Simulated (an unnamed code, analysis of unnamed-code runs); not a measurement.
**AlAs (F-43m):H_i (+1), local modes and isotope shifts**

Which modes are local to H_i in AlAs (F-43m), and how do they shift with mass?

Main program and level: unnamed code; plane-wave PAW DFT, PBE; finite-displacement force constants among the atoms nearest to a defect, the others at rest; PAW set soft_1.

## Step 1: Set-up

The cell holds 55 atoms: 27 Al, 27 As and 1 H. Its edges and angles: a = 12.150 Å, b = 12.150 Å, c = 12.150 Å, α = 60.0°, β = 60.0°, γ = 60.0°. It derives from AlAs (space group F-43m). Nearest the centre at fractional (0.375, 0.375, 0.542): H55 at 0.15 Å, As28 at 1.69 Å, Al29 at 1.74 Å, As24 at 3.18 Å, As30 at 3.18 Å, As12 at 3.18 Å, Al45 at 3.26 Å, Al27 at 3.26 Å. The cell carries charge +1.

The cell's shortest repeat is 12.2 Å.

## Step 2: Vibrational modes, charge +1

Forces under small displacements give the force constants. A mode that lives on the defect needs only the atoms around it, at up to six displacements each.

The 6 atoms nearest to the defect's light atom are displaced in turn, the others stay at rest.

phon.qp1/input.yaml reads:

```yaml
crystal:
  lattice:
    - [0.0, 8.59147359, 8.59147359]
    - [8.59147359, 0.0, 8.59147359]
    - [8.59147359, 8.59147359, 0.0]
  atoms:
    - { symbol: Al, position: [-0.00111962141, -0.00060614096, 0.00250585639] }
    - { symbol: As, position: [0.08210012804, 0.08264299738, 0.08599307281] }
    - { symbol: Al, position: [-0.00084303749, -0.00032056648, 0.33575961246] }
    - { symbol: As, position: [0.08239784082, 0.08291585958, 0.418879454] }
    - { symbol: Al, position: [-0.00071632796, -0.00022171473, 0.6682570148] }
    - { symbol: As, position: [0.08181445973, 0.08231031952, 0.75273310571] }
    - { symbol: Al, position: [-0.00125187231, 0.33217511141, 0.00402979052] }
    - { symbol: As, position: [0.08208758406, 0.41637809405, 0.0860333039] }
    - { symbol: Al, position: [-0.00086181502, 0.33250888665, 0.33579677543] }
    - { symbol: As, position: [0.08236370804, 0.41677847431, 0.41840134301] }
    - { symbol: Al, position: [-0.00028294912, 0.33060053859, 0.66770402146] }
    - { symbol: As, position: [0.0775484034, 0.41792548006, 0.75369536878] }
    - { symbol: Al, position: [-0.0011160249, 0.66633309517, 0.00250254341] }
    - { symbol: As, position: [0.08275542201, 0.7498742241, 0.08460760001] }
    - { symbol: Al, position: [-0.00054598767, 0.66692744874, 0.33381415874] }
    - { symbol: As, position: [0.08242243208, 0.74958068288, 0.41833604063] }
    - { symbol: Al, position: [-0.00022951746, 0.66907390413, 0.66764864777] }
    - { symbol: As, position: [0.08182234583, 0.75023634546, 0.75272236573] }
    - { symbol: Al, position: [0.33165086925, -0.00059735398, 0.00388318713] }
    - { symbol: As, position: [0.41585946571, 0.0826449313, 0.08598025372] }
    - { symbol: Al, position: [0.33199685558, -0.00031812104, 0.33574638823] }
    - { symbol: As, position: [0.41625942495, 0.08291846865, 0.41835089938] }
    - { symbol: Al, position: [0.33010539421, 0.00022557738, 0.66764256994] }
    - { symbol: As, position: [0.41747460448, 0.07808117185, 0.75356441572] }
    - { symbol: Al, position: [0.33163724663, 0.33217739611, 0.00399821896] }
    - { symbol: As, position: [0.41780666192, 0.41833939333, 0.078656462] }
    - { symbol: Al, position: [0.33014521764, 0.33071638979, 0.32565455668] }
    - { symbol: As, position: [0.4314974003, 0.43221616348, 0.37131889065] }
    - { symbol: Al, position: [0.31645029461, 0.31691449763, 0.7167815738] }
    - { symbol: As, position: [0.41742994664, 0.41793306483, 0.75366724254] }
    - { symbol: Al, position: [0.33171807641, 0.6685205936, -0.00164929404] }
    - { symbol: As, position: [0.41784461786, 0.75244339882, 0.07846921059] }
    - { symbol: Al, position: [0.33020681477, 0.68072522935, 0.32544310989] }
    - { symbol: As, position: [0.41625691679, 0.74958110368, 0.41832509733] }
    - { symbol: Al, position: [0.33010929063, 0.66908005039, 0.66763536216] }
    - { symbol: As, position: [0.41669943435, 0.75074075468, 0.74886354395] }
    - { symbol: Al, position: [0.66581915936, -0.00060618946, 0.00251069616] }
    - { symbol: As, position: [0.74935973701, 0.08325782141, 0.08462685012] }
    - { symbol: Al, position: [0.66640766391, -4.743389e-05, 0.33382555678] }
    - { symbol: As, position: [0.7490510441, 0.08290609561, 0.41837569818] }
    - { symbol: Al, position: [0.66862080195, 0.00021361119, 0.6676635757] }
    - { symbol: As, position: [0.74974385774, 0.0823085922, 0.75273900275] }
    - { symbol: Al, position: [0.66797356209, 0.33221981366, -0.00156684192] }
    - { symbol: As, position: [0.75174570527, 0.41833349276, 0.07871915931] }
    - { symbol: Al, position: [0.68001695407, 0.33070371536, 0.32572526918] }
    - { symbol: As, position: [0.74903375087, 0.41678192628, 0.41841509331] }
    - { symbol: Al, position: [0.66857583588, 0.33060039778, 0.66771174325] }
    - { symbol: As, position: [0.75024070798, 0.41718024808, 0.74894602463] }
    - { symbol: Al, position: [0.66800650398, 0.6685136263, -0.00162925981] }
    - { symbol: As, position: [0.74936698052, 0.74987454018, 0.08461344588] }
    - { symbol: Al, position: [0.66640065751, 0.66693107239, 0.3338169475] }
    - { symbol: As, position: [0.74979498178, 0.75029614934, 0.41671523937] }
    - { symbol: Al, position: [0.66675261321, 0.66723200284, 0.66587013522] }
    - { symbol: As, position: [0.75029474711, 0.75072954919, 0.74888334303] }
    - { symbol: H, position: [0.3790704077, 0.38116988664, 0.52688440002] }
  host:
    repeats: [3, 3, 3]
    atoms:
      - { symbol: Al, position: [0.0, 0.0, 0.0] }
      - { symbol: As, position: [0.25, 0.25, 0.25] }
total_charge: 1
basis:
  ecutwfc: 420
  xc_grid: 2
hamiltonian:
  xc: pbe
  pseudopotentials: { kind: paw, paw: { folder: soft_1 } }
kpoints:
  mp_grid: { grid: [1, 1, 1] }
scf:
  occupations: { method: fermi_dirac, width: 0.01 }
  max_iter: 60
output: {}
checkpoint:
  read: "../qp1.relax_smeared.run"
  write: "../phon.qp1.run"
  compress: false
  write_wavefunctions: false
  write_every: 100000
phonons:
  supercell: [1, 1, 1]
  displaced_sites: [26, 27, 28, 32, 44, 54]
```

Launch:

```
> dft run input.yaml --threads 4 --pin off --max-ram 7536MiB --backend cpu --events-out ev --progress --plain --runs-dir out
```

Numbers of over 12 decimals in the logs are rounded to 6 here.

The log of the run:

```text
[... repeated set-up lines and file paths are left out, and long positions are rounded to six places ...]
Engine: dft, aarch64-unknown-linux-gnu
Pseudopotentials: kind: paw
Pseudopotential: Al, paw, valence charge 3, recommended cutoff 420 eV (normal), soft_1/Al.paw
Pseudopotential: As, paw, valence charge 15, recommended cutoff 420 eV (normal), soft_1/As.paw
Pseudopotential: H, paw, valence charge 1, recommended cutoff 420 eV (normal), soft_1/H.paw
Functional definition: PBE
  parameter kappa = 0.804
  parameter beta = 0.066725
  exchange = pbe_x(kappa = kappa, mu = beta*pi^2/3)
  correlation = pbe_c(beta = beta)
Crystal: 55 atoms, lattice volume = 1268.332 Å³
Basis set: ecut = 420 eV, 24933 PW (Γ), exchange–correlation on 180×180×180 points (8 copies of the dense FFT grid, shifted against one another)
Bands: 298, of which v1, the nominal top of the filled ones, is band 243 counted from 1 (242 counted from 0)
Symmetry: 1 space group operations
k-points: 1
Non-local potential: Al, projectors of the file, l = 0: 2, l = 1: 2, l = 2: 1
Non-local potential: As, projectors of the file, l = 0: 2, l = 1: 2, l = 2: 3, l = 3: 1
Non-local potential: H, projectors of the file, l = 0: 2, l = 1: 1
PAW form: soft (Blöchl's): semilocal exchange-correlation on the pseudo side does not see the compensation charge
PAW one-centre angular grid: Al, 110 points (default); XC on 64 Gauss nodes
PAW one-centre angular grid: As, 590 points (default); XC on 64 Gauss nodes
PAW one-centre angular grid: H, 110 points (default); XC on 64 Gauss nodes
Initial density: read from a saved state, or passed on in memory by an earlier SCF of this step, an earlier step, the calling program or the single point that the run made first
Initial wavefunctions: those read from a saved state, or passed on in memory by an earlier step or the calling program
Functional: x = pbe(κ = 0.804, μ = 0.219515), c = pbe(β = 0.066725)
iter 1 solved again at ethr=6.30e-12 eV; its pass at ethr=3.10e-3 eV (dr2=3.06e-8 eV) is discarded
SCF iter   1: F=—  HF=-145664.823510 eV  |F-HF|=—  |Δ(HF+E_count)|=         —  Δρ=1.19e-6  dr2=3.07e-8  ethr=6.30e-12  ⟨swp⟩=2.0  Hψ=829  notcnv=0
preconditioner: auto → Resta (q_TF=auto, 2.325 Å⁻¹)  ε∞=4.7  [insulator: Δε(μ)=1.176 eV  Ē_g=7.942 eV  σ=0.010 eV  W_gap=1.00  n_scr=282 (ndim 8)  ℏωp=15.3 eV  f_vac=0.021  D(μ)=0.00/eV (n_scr^D=0)  ε∞_Penn≈4.7]
SCF iter   2: F=—  HF=-145664.823510 eV  |F-HF|=—  |Δ(HF+E_count)|=   9.34e-9  Δρ=7.88e-7  dr2=1.42e-8  ethr=6.30e-12  ⟨swp⟩=2.0  Hψ=524  notcnv=0
SCF iter   3: F=—  HF=-145664.823510 eV  |F-HF|=—  |Δ(HF+E_count)|=   1.15e-8  Δρ=3.48e-7  dr2=3.16e-9  ethr=2.92e-12  ⟨swp⟩=2.0  Hψ=539  notcnv=0
SCF iter   4: F=—  HF=-145664.823510 eV  |F-HF|=—  |Δ(HF+E_count)|=   2.88e-9  Δρ=8.56e-8  dr2=1.14e-10  ethr=1.00e-12  ⟨swp⟩=2.0  Hψ=541  notcnv=0
SCF iter   5: F=-145664.823510 eV  HF=-145664.823510 eV  |F-HF|=0.00e0  |Δ(HF+E_count)|=  8.73e-11  Δρ=1.93e-8  dr2=6.21e-12  ethr=1.00e-12  ⟨swp⟩=4.0  Hψ=970  notcnv=0
SCF 1 converged in 5 iterations: F = -145664.823510 eV  dr2 = 6.21e-12
[...]
SCF 2 converged in 9 iterations: F = -145664.823481 eV  dr2 = 6.50e-13
[...]
SCF 3 converged in 5 iterations: F = -145664.823480 eV  dr2 = 1.59e-12
[...]
SCF 4 converged in 9 iterations: F = -145664.823479 eV  dr2 = 6.65e-13
[...]
SCF 5 converged in 5 iterations: F = -145664.823482 eV  dr2 = 1.12e-12
[...]
SCF 6 converged in 8 iterations: F = -145664.823481 eV  dr2 = 2.77e-12
[...]
SCF 7 converged in 5 iterations: F = -145664.823480 eV  dr2 = 1.39e-12
[...]
SCF 8 converged in 8 iterations: F = -145664.823479 eV  dr2 = 2.00e-12
[...]
SCF 9 converged in 5 iterations: F = -145664.823482 eV  dr2 = 8.99e-13
[...]
SCF 10 converged in 8 iterations: F = -145664.823479 eV  dr2 = 2.00e-12
[...]
SCF 11 converged in 5 iterations: F = -145664.823482 eV  dr2 = 9.38e-13
[...]
SCF 12 converged in 8 iterations: F = -145664.823472 eV  dr2 = 2.05e-12
[...]
SCF 13 converged in 5 iterations: F = -145664.823481 eV  dr2 = 1.21e-12
[...]
SCF 14 converged in 8 iterations: F = -145664.823481 eV  dr2 = 1.85e-12
[...]
SCF 33 converged in 5 iterations: F = -145664.823482 eV  dr2 = 9.22e-13
[...]
SCF 34 converged in 8 iterations: F = -145664.823482 eV  dr2 = 1.87e-12
[...]
SCF 35 converged in 5 iterations: F = -145664.823472 eV  dr2 = 8.04e-13
[...]
SCF 36 converged in 8 iterations: F = -145664.823482 eV  dr2 = 2.36e-12
[...]
SCF 37 converged in 5 iterations: F = -145664.823479 eV  dr2 = 8.36e-13
SCF converged after 5 iterations
Free energy (F): -145664.823510 eV
Harris-Foulkes:  -145664.823510 eV  (|F-HF|=0.00e0)
Internal energy: -145664.823510 eV  (E = F + TS)
E sigma→0 (E₀):  -145664.823510 eV
Fermi energy:    6.430521 eV
--- Per-component energies (eV) ---
  E_band       = -7392.117971
  E_kinetic    = 3281.596330
  E_local      = -65168.176111  (includes V_loc(G=0)·N_el)
  E_nonlocal   = -10352.765990
  E_hartree    = 35383.923677
  E_xc         = -2921.647854
  E_vxc        = -2783.248083  (∫ρ·V_xc dr)
  E_paw        = -67043.644121  (= ΣΔE_a)
  E_vpaw       = -3137.370580  (= ΣTr[D̂ρ^β])
  E_aug_tail   = -0.001200  (compensation charges beyond the density's cutoff)
  E_ewald      = -38844.108241
  E_smearing   = -0.000000  (= −TS)
  E_closure    = -0.000000  (closes the sum)
  E_deformation_potential = 12.268912  (in the stress; not in F)
  Σ components = -145664.823510   (vs F -145664.823510, Δ=0.00e0)
--- Forces (eV/Å), atoms counted from 1 ---
  atom   1  Al     0.00015290     0.00017501    -0.00047196
  atom   2  As    -0.00008046     0.00027176     0.00014077
  [... 9 atoms left out ...]
  atom  12  As    -0.00112882     0.00105846     0.00079941
  [... 11 atoms left out ...]
  atom  24  As     0.00065767    -0.00068500     0.00078443
  [... 2 atoms left out ...]
  atom  27  Al    -0.00074328    -0.00061976    -0.00174285
  atom  28  As    -0.00070840    -0.00110892     0.00113643
  atom  29  Al     0.00024035    -0.00056482     0.00023396
  atom  30  As    -0.00103536    -0.00054069    -0.00078169
  [... 2 atoms left out ...]
  atom  33  Al     0.00161069    -0.00050210     0.00055717
  [... 6 atoms left out ...]
  atom  40  As    -0.00026868     0.00043266     0.00001741
  [... 4 atoms left out ...]
  atom  45  Al    -0.00078866     0.00189688     0.00078354
  [... 9 atoms left out ...]
  atom  55  H      0.00241108     0.00305354    -0.00291752
  max |Σ_I F_I| component: 1.07e-7 eV/Å
--- Band table (eV) ---
  k-point 0: bands = ["-29.3689", "-29.2892", "-29.2892", "-29.1352", [... 290 left out ...] "10.7508", "11.5083", "11.8214", "11.9853"]
--- Phonons: 36 displaced members + reference (amplitude 0.0025 Å, Σ member SCF iterations 230) ---
  symmetry images taken by strict's conditions (phonons.symmetry_images: auto; settled by no image being taken that strict refuses)
  force constants formed among 6 of 55 sites (Al 26, As 27, Al 28, Al 32, Al 44, H 54); the other 49 at rest. The modes move the named sites alone.
  the frequencies, the zero-point energy and the sums are of the block with the acoustic sum rule laid on its rows. Row sums over every site: 1.5e-4 eV/Å² at the most
  transpose residual: 4.7e-5 eV/Å²
  largest component of a force at the reference: 3.1e-3 eV/Å on a named site, 1.1e-3 eV/Å on a site at rest
  frequencies among the named sites at Γ of the cell (cm⁻¹): 103.40 103.85 122.17 218.43 245.57 246.65 302.76 303.06 307.58 324.56 328.19 328.36 340.48 342.78 343.02 381.34 381.37 2042.40
  unstable modes among the named sites: 0
  frequencies as built, with no sum rule (cm⁻¹): 103.40 103.85 122.17 218.43 245.56 246.66 302.76 303.06 307.58 324.56 328.19 328.36 340.48 342.78 343.02 381.34 381.37 2042.40
  zero-point energy: 0.419438 eV/cell   skipped modes (ω ≤ 0): 0
  not written: the harmonic force-constant file, the file of eigenvectors (these modes' are written with the force constants), the density of states and the dispersion, which are of every site
```

Elapsed: 6 min, on 4 threads of Arm Neoverse V2, shared host; peak memory 1.7 GiB.

Reading the cycles: dr2 is the Hartree energy of the density residual (eV), the measure of convergence; HF is the Harris–Foulkes estimate of the energy, which meets the free energy F at convergence.

Frequencies (cm⁻¹): 103, 104, 122, 218, 246, 247, 303, 303, 308, 325, 328, 328, 340, 343, 343, 381, 381, 2042.

The highest modes, neighbours within 0.3 cm⁻¹ together, with the atoms that hold the largest share of the mass-weighted motion:

```
mode (cm⁻¹)  modes   mostly on  share
       2042      1         H55   0.99
        381      2  4 Al atoms   0.62
        343      2        Al29   0.78
        340      1  3 Al atoms   0.98
        328      2  3 Al atoms   0.95
        325      1  3 Al atoms   0.97
        308      1  3 Al atoms   1.00
        303      1  3 Al atoms   0.88
        303      1  3 Al atoms   0.88
```

Displacements in the mode at 2042 cm⁻¹, the longest set to 1:

```
atom     x     y      z
 H55  0.58  0.58  -0.58
```

The same force constants with one atom's mass changed (harmonic; one of equivalent atoms and modes; a selection: the three modes with most weight on each atom were tried, and rows pass where the shift fits the atom's share). 0.113 u is the muon, whose zero-point motion makes the harmonic value poor.

```
atom  mass (u)  new mass (u)  mode (cm⁻¹)  with the new mass (cm⁻¹)  old over new
 H55     1.008         0.113         2042                      6064         0.337
 H55     1.008         2.014         2042                      1452         1.407
 H55     1.008         3.016         2042                      1192         1.714
```

## Step 3: Results

- atoms displaced: 6
- highest modes: 2042, 381 (2 modes), 343 (2 modes), 340 cm⁻¹
- highest mode lies on: H55, share 0.99

In words: The highest mode among the displaced atoms lies at 2042 cm⁻¹, with a share of 0.99 on H55. More than 3 % above the host's highest zone-centre mode (382 cm⁻¹, from a linear-response run of the host's unit cell, which may be at another functional or a lower cutoff, so it is good to some per cent) lie 2042 cm⁻¹ (H55). A mode above the host's spectrum can't spread into the crystal, and holding atoms can only lower the highest mode, so that one is local unless the host has higher modes off the zone centre. In the relaxed cell the nearest neighbours of H55 are As28 at 1.54 Å, Al29 at 1.88 Å and Al33 at 3.16 Å. Deuterium moves the 2042 cm⁻¹ mode to 1452 cm⁻¹, a ratio of 1.407 against √2 = 1.414 for a hydrogen on a fixed wall. These values are harmonic: anharmonicity lowers a free stretch of hydrogen by some per cent, and for hydrogen in a short hydrogen bond or a bridge it is much larger. Limits: harmonic modes at zero temperature, the far atoms held, one cell of 55 atoms sampled at the zone centre, and PBE's own bond lengths, which move frequencies by a few per cent.

[Logs are printed without paths, hosts, clocks, repeated set-up lines and the standing remarks that a program may print on its own settings, such as how far it seeks lower states.]

[Hosts, paths, dates, database ids (printed as entryN), source tags and the programs' standing remarks are cut or masked in the printed files.]

[For some hosts the program warned that the k-mesh of the response run may be too coarse for force constants and the static dielectric constant; such warnings are not shown here.]
